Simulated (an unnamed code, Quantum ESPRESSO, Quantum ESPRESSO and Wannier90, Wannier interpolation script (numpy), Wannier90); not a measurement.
# Spin Hall response of TiNb

Wanted: a Wannier model of TiNb with spin–orbit coupling and its spin Hall conductivity.

Method: PBE, plane waves, spinors with spin–orbit coupling; Wannier interpolation, in Quantum ESPRESSO and Wannier90.

Most raw output is cut from this account.

## (1) Set-up

Symmetry: Cmmm, No. 65, orthorhombic system. Conventional cell: a = 3.282 Å, b = 4.636 Å, c = 4.646 Å, α = 90.00°, β = 90.00°, γ = 90.00°. Nearest to Ti lie 4 Ti at 2.84 Å and 4 Nb at 2.84 Å. Nearest to Nb lie 4 Nb at 2.84 Å and 4 Ti at 2.84 Å. Farther neighbours are not listed.

Structure file:

```cif
data_structure
_symmetry_space_group_name_H-M 'Cmmm'
_symmetry_Int_Tables_number 65
_cell_length_a 3.2820
_cell_length_b 4.6361
_cell_length_c 4.6459
_cell_angle_alpha 90.000
_cell_angle_beta 90.000
_cell_angle_gamma 90.000
_cell_volume 70.69
loop_
_atom_site_label
_atom_site_type_symbol
_atom_site_symmetry_multiplicity
_atom_site_Wyckoff_symbol
_atom_site_fract_x
_atom_site_fract_y
_atom_site_fract_z
_atom_site_occupancy
Ti1 Ti 2 c 0.50000 0.00000 0.50000 1
Nb1 Nb 2 a 0.00000 0.00000 0.00000 1
```

The cell is taken from the Materials Project. The cell comes from a database of computed structures and need not be a phase that has been made.

## (2) The state with spin–orbit coupling

A spin Hall current needs spin–orbit coupling here, so the states are spinors from the start. The run fixes the density and the energy scale for the windows of the Wannier step.

scf.in reads:

```
&control
  calculation = 'scf', prefix = 'w', outdir = './tmp', pseudo_dir = './pseudo'
/
&system
  ibrav = 0, nat = 2, ntyp = 2
  ecutwfc = 57
  occupations = 'smearing', smearing = 'mv', degauss = 0.009996
  nbnd = 55
  noncolin = .true., lspinorb = .true.
/
&electrons
  conv_thr = 1e-09, mixing_beta = 0.4, mixing_mode = 'plain', electron_maxstep = 100
/
CELL_PARAMETERS angstrom
 1.64100443 -2.31804545 0.00000000
 1.64100443 2.31804545 0.00000000
 0.00000000 0.00000000 4.64594597
ATOMIC_SPECIES
 Ti 1.0 Ti.upf
 Nb 1.0 Nb.upf
ATOMIC_POSITIONS crystal
 Ti 0.50000000 0.50000000 0.50000000
 Nb 0.00000000 0.00000000 0.00000000
K_POINTS automatic
 8 8 5 0 0 0
```

On the command line:

```bash
$ OMP_NUM_THREADS=1 mpirun -n 4 pw.x -nk 4 -in scf.in > scf.out
```

The job ended after 40 s (4 MPI ranks of Arm Neoverse V2, shared host).

Numbers from this step:

```
Fermi energy : 15.65 eV
```

The run, held to time reversal, converged; its Fermi energy lies at 15.65 eV on this program's zero.

## (3) Reference path

A path that lies mostly off the mesh serves as the test of the interpolation.

bands.in reads:

```
&control
  calculation = 'bands', prefix = 'w', outdir = './tmp', pseudo_dir = './pseudo', verbosity = 'low'
/
&system
  ibrav = 0, nat = 2, ntyp = 2
  ecutwfc = 57
  occupations = 'smearing', smearing = 'mv', degauss = 0.009996
  nbnd = 55
  noncolin = .true., lspinorb = .true.
/
&electrons
  conv_thr = 1e-09, mixing_beta = 0.4, mixing_mode = 'plain', electron_maxstep = 100, diago_full_acc = .true.
/
CELL_PARAMETERS angstrom
 1.64100443 -2.31804545 0.00000000
 1.64100443 2.31804545 0.00000000
 0.00000000 0.00000000 4.64594597
ATOMIC_SPECIES
 Ti 1.0 Ti.upf
 Nb 1.0 Nb.upf
ATOMIC_POSITIONS crystal
 Ti 0.50000000 0.50000000 0.50000000
 Nb 0.00000000 0.00000000 0.00000000
K_POINTS crystal_b
6
 0.00000000 0.00000000 0.00000000 10
 -0.50000000 0.50000000 0.00000000 10
 -0.37528977 0.62471023 0.00000000 10
 0.37528977 0.37528977 0.00000000 10
 0.00000000 0.00000000 0.00000000 10
 0.00000000 0.00000000 0.50000000 10
```

On the command line:

```bash
$ OMP_NUM_THREADS=1 mpirun -n 4 pw.x -nk 4 -in bands.in > bands.out
```

The job ended after 22 s (4 MPI ranks).

## (4) Non-self-consistent run

This interface needs every point of a uniform mesh, without symmetry, and many empty states for the outer window.

nscf.in reads:

```
&control
  calculation = 'nscf', prefix = 'w', outdir = './tmp', pseudo_dir = './pseudo', verbosity = 'low'
/
&system
  ibrav = 0, nat = 2, ntyp = 2
  ecutwfc = 57
  occupations = 'smearing', smearing = 'mv', degauss = 0.009996
  nbnd = 90
  noncolin = .true., lspinorb = .true.
  nosym = .true., noinv = .true.
/
&electrons
  conv_thr = 1e-09, mixing_beta = 0.4, mixing_mode = 'plain', electron_maxstep = 100, diago_full_acc = .true.
/
CELL_PARAMETERS angstrom
 1.64100443 -2.31804545 0.00000000
 1.64100443 2.31804545 0.00000000
 0.00000000 0.00000000 4.64594597
ATOMIC_SPECIES
 Ti 1.0 Ti.upf
 Nb 1.0 Nb.upf
ATOMIC_POSITIONS crystal
 Ti 0.50000000 0.50000000 0.50000000
 Nb 0.00000000 0.00000000 0.00000000
K_POINTS crystal
75
 0.0000000000 0.0000000000 0.0000000000 0.01333333
 0.0000000000 0.0000000000 0.3333333333 0.01333333
 0.0000000000 0.0000000000 0.6666666667 0.01333333
 ... (the rest of the uniform mesh)
```

On the command line:

```bash
$ OMP_NUM_THREADS=1 mpirun -n 4 pw.x -nk 4 -in nscf.in > nscf.out
```

Run time: 63 s. Hardware: 4 MPI ranks; 4.2 min of CPU time.

## (5) The interface to Wannier90

Overlaps between neighbouring points give spreads and the position operator; the spin matrices serve the spin current.

pw2wan.in reads:

```
&inputpp
  outdir = './tmp', prefix = 'w', seedname = 'w'
  write_mmn = .true., write_amn = .true., write_spn = .true., spn_formatted = .true.
/
```

On the command line:

```bash
$ OMP_NUM_THREADS=1 mpirun -n 4 pw2wannier90.x -in pw2wan.in > pw2wannier90.out
```

The job ended after 19 s (4 MPI ranks; 74 s of CPU time).

## (6) Wannier90

The subspace is chosen for smoothness across the zone with the frozen states kept; with no localisation steps the functions are the projections of the trial orbitals on that subspace.

w.win reads:

```
num_wann = 36
num_bands = 74
exclude_bands = 1-16
dis_win_max = 55.51
dis_froz_max = 18.65
dis_num_iter = 100
dis_conv_tol = 1e-7
dis_mix_ratio = 0.8
num_iter = 0
conv_tol = 1e-6
conv_window = 4
num_print_cycles = 50
guiding_centres = true
spinors = true
spn_formatted = true
write_u_matrices = true
begin projections
f=0.500000,0.500000,0.500000:s;p;d
f=0.000000,0.000000,0.000000:s;p;d
end projections
begin unit_cell_cart
ang
 1.64100443 -2.31804545 0.00000000
 1.64100443 2.31804545 0.00000000
 0.00000000 0.00000000 4.64594597
end unit_cell_cart
begin atoms_frac
Ti 0.50000000 0.50000000 0.50000000
Nb 0.00000000 0.00000000 0.00000000
end atoms_frac
mp_grid = 5 5 3
begin kpoints
 0.0000000000 0.0000000000 0.0000000000
 0.0000000000 0.0000000000 0.3333333333
 0.0000000000 0.0000000000 0.6666666667
 ... (the rest of the uniform mesh)
end kpoints
```

On the command line:

```bash
$ OMP_NUM_THREADS=1 mpirun -n 4 wannier90.x w > wannier90.out
```

Wannier90's subspace iteration was stopped at its cap, which is common practice; the check of the interpolation is the first test of the model.

Numbers from this step:

- gauge-invariant spread: 31.56 Å²
- diagonal spread: 3.13e-4 Å²
- off-diagonal spread: 22.77 Å²
- total spread: 54.33 Å²

## (7) Check of the interpolation

Before any sum the model is held against the path.

w.win reads:

```
(the same file with)
geninterp = true
```

On the command line:

```bash
$ OMP_NUM_THREADS=1 postw90.x w > geninterp.out
```

Wannier model against the run's bands. The electronic bands at the labelled points (eV, zero at the Fermi level; # counts the bands kept):

| point | #5 | #6 | #7 | #8 | #9 | #10 | #11 | #12 |
| --- | --- | --- | --- | --- | --- | --- | --- | --- |
| Γ | -1.15 | -1.15 | 0.71 | 0.71 | 0.73 | 0.73 | 0.78 | 0.78 |
| halfway | -1.48 | -1.48 | -0.22 | -0.22 | 0.15 | 0.15 | 1.05 | 1.05 |
| Y | -2.59 | -2.59 | -1.00 | -1.00 | 1.69 | 1.69 | 2.96 | 2.96 |
| halfway | -2.42 | -2.42 | -1.06 | -1.06 | 1.21 | 1.21 | 3.02 | 3.02 |
| C0 | -2.00 | -2.00 | -1.18 | -1.18 | 0.39 | 0.39 | 2.85 | 2.85 |
| halfway | -1.50 | -1.50 | -0.71 | -0.71 | -0.44 | -0.44 | 0.29 | 0.29 |
| Σ0 | -2.00 | -2.00 | -1.18 | -1.18 | 0.39 | 0.39 | 2.85 | 2.85 |
| halfway | -1.16 | -1.16 | -0.54 | -0.54 | 0.67 | 0.67 | 0.79 | 0.79 |
| Γ | -1.15 | -1.15 | 0.71 | 0.71 | 0.73 | 0.73 | 0.78 | 0.78 |
| halfway | -0.98 | -0.98 | 0.49 | 0.49 | 0.51 | 0.51 | 0.80 | 0.80 |
| Z | -0.72 | -0.72 | -0.32 | -0.32 | 0.15 | 0.15 | 0.47 | 0.47 |

The same for DFT:

| point | #5 | #6 | #7 | #8 | #9 | #10 | #11 | #12 |
| --- | --- | --- | --- | --- | --- | --- | --- | --- |
| Γ | -1.15 | -1.15 | 0.71 | 0.71 | 0.73 | 0.73 | 0.78 | 0.78 |
| Y | -2.58 | -2.58 | -0.99 | -0.99 | 1.63 | 1.63 | 2.92 | 2.92 |
| C0 | -2.00 | -2.00 | -1.18 | -1.18 | 0.40 | 0.40 | 2.75 | 2.75 |
| Σ0 | -2.00 | -2.00 | -1.18 | -1.18 | 0.40 | 0.40 | 2.75 | 2.75 |
| Γ | -1.15 | -1.15 | 0.71 | 0.71 | 0.73 | 0.73 | 0.78 | 0.78 |
| Z | -0.72 | -0.72 | -0.24 | -0.24 | 0.16 | 0.16 | 0.49 | 0.49 |

Numbers from this step:

* miss along the path near the Fermi energy, r.m.s.: 0.024 eV
* miss along the path near the Fermi energy, largest: 0.0941 eV

## (8) Interpolation on dense meshes

The spin Berry curvature peaks sharply where spin–orbit coupling splits states near the Fermi energy, so the sum is repeated on finer meshes, and a temperature smooths the occupation step.

A script takes Wannier90's subspace and gauge as they are, with no iterations of its own, and reads the exact spin matrices. Pairs of states closer than 0.02 eV are damped in the spin and orbital sums (the key broadening serves the optics alone). Meshes are rounded to multiples of the Wannier mesh, and the results are averaged over the point group, which imposes its zeros and equalities. 

berry.in reads:

```
seed = w
model = wannier90
reduce_mesh = true
fermi_energy = 15.64973
temperature = 100
threads = 4
electrons = 9
meshes = 25 25 15  50 50 30  75 75 45
outer_window = 9.51 55.51
frozen_window = 9.51 18.65
broadening = 0.2
```

On the command line:

```bash
$ python berry.py berry.in
```

The job ended after 45 s (4 threads; peak memory 0.4 GiB).

The model follows the run's bands within 1.5 eV of the Fermi energy to 24 meV r.m.s. and 94 meV at worst, inside the 50 and 400 meV that were set as limits.

On the meshes from coarse to fine the spin Hall component z:xy at 100 K reads -31, -50 and -49 (hbar/e) S/cm. The last step changes it by about 3 %.

T = 100 K, mesh [75, 75, 45]. Spin Hall conductivity against shift of the Fermi energy, zero at the neutral filling; values in (hbar/e) S/cm:

| shift of the Fermi energy (eV) | z:xy | x:yz | y:zx |
| --- | --- | --- | --- |
| -1.50 | 182 | -107 | 25.5 |
| -1.40 | 47.8 | 32 | -5.8 |
| -1.30 | 31 | 92.9 | 20.7 |
| -1.20 | 225 | 197 | 202 |
| -1.10 | 479 | 374 | 202 |
| -1.00 | 132 | 170 | 69.6 |
| -0.90 | 21.9 | 111 | -180 |
| -0.80 | -129 | -70.3 | -214 |
| -0.65 | -431 | -84.8 | -26.6 |
| -0.55 | -95.1 | -97.9 | -16.8 |
| -0.45 | -71.5 | -102 | 177 |
| -0.35 | -60.2 | -147 | 87.4 |
| -0.25 | -280 | -226 | 275 |
| -0.15 | -60 | -249 | -130 |
| -0.05 | -31.1 | 61.2 | 18.6 |
| 0.00 | -48.8 | 213 | 54.6 |
| 0.05 | -65.3 | 184 | -47.3 |
| 0.15 | -117 | 38.3 | -122 |
| 0.25 | -216 | -28.8 | -56.9 |
| 0.35 | -491 | -66.2 | 12.6 |
| 0.45 | -318 | -79 | 11.3 |
| 0.55 | -226 | -50.9 | -31.7 |
| 0.65 | -226 | -79 | -162 |
| 0.80 | -407 | -280 | -311 |
| 0.90 | -298 | -290 | -287 |
| 1.00 | -241 | -275 | -305 |
| 1.10 | -257 | -222 | -226 |
| 1.20 | -194 | -224 | -206 |
| 1.30 | -213 | -240 | -187 |
| 1.40 | -228 | -235 | -183 |
| 1.50 | -210 | -220 | -186 |

## (9) Spin Hall conductivity by postw90

postw90 gives one component by its own formula, as a check of size and sign.

w.win reads:

```
(the same file with)
berry = true
berry_task = shc
shc_method = qiao
berry_kmesh = 20 20 12
shc_alpha = 1
shc_beta = 2
shc_gamma = 3
kubo_adpt_smr = false
kubo_smr_fixed_en_width = 0.05
fermi_energy_min = 14.6497
fermi_energy_max = 16.6497
fermi_energy_step = 0.1
```

On the command line:

```bash
$ OMP_NUM_THREADS=1 mpirun -n 4 postw90.x w > shc.out
```

T = 0 K, mesh [20, 20, 12]. Table of spin Hall conductivity, z:xy by shift of the Fermi energy, zero at the Fermi energy typed for the model:

| shift of the Fermi energy (eV) | spin Hall conductivity, z:xy ((hbar/e) S/cm) |
| --- | --- |
| -1.000 | 161 |
| -0.900 | -22.4 |
| -0.800 | -118 |
| -0.700 | -318 |
| -0.600 | -703 |
| -0.500 | -73.1 |
| -0.400 | 32.7 |
| -0.300 | -116 |
| -0.200 | -64 |
| -0.100 | -57.1 |
| 0.000 | -56.6 |
| 0.100 | -83.9 |
| 0.200 | -125 |
| 0.300 | -1587 |
| 0.400 | -1024 |
| 0.500 | -834 |
| 0.600 | -122 |
| 0.700 | -251 |
| 0.800 | -310 |
| 0.900 | -177 |
| 1.000 | -225 |

The scan is centred on the Fermi energy typed for the model. At zero temperature and on this coarse mesh it is a rough check: at zero shift it gives -56.6, and the dense sum at 100 K gave -48.8 for this component. The two also damp close pairs of states differently (0.05 and 0.02 eV), which matters where spin–orbit splittings are that small.

## (10) Results

```json
{
 "spin Hall conductivity z:xy (spin:current,field) at 100 K": "-49 (hbar/e) S/cm",
 "Wannier functions": "36, miss along the path 24 meV r.m.s. near the Fermi energy"
}
```

The spin Hall conductivity z:xy is -49 (hbar/e) S/cm (in doubt, see below). Within ±1.0 eV this spin Hall component is largest in size, about -491, with the Fermi energy shifted by 0.35 eV, and it changes sign in that range; away from zero shift the mesh wasn't checked. The largest component of the tensor is another one, x:yz with 213 on the last mesh and 195 on the one before. In doubt: the spin Hall value (not converged in the mesh; on the coarsest mesh the averaging over the point group removed a part that isn't small against it). Only the intrinsic part is computed; wherever there are carriers, scattering adds side-jump and skew parts of either sign. The cell comes from a database of computed structures and need not be a phase that has been made.

[Logs and program files are shortened in this print: banners, set-up blocks, solver, clock and traceback lines can be left out without a mark of their own.]

[Logs are printed without paths, hosts, clocks, repeated set-up lines and the standing remarks that a program may print on its own settings, such as how far it seeks lower states.]

[Hosts, paths, dates, database ids (printed as entryN), source tags and the programs' standing remarks are cut or masked in the printed files.]

[Where a cell is said to come from a database of computed structures, the database is the Materials Project.]

[Lattice constants of own cells that a recipe calls measured were typed without a cited source.]

[This study's Quantum ESPRESSO runs used version 7.5.]
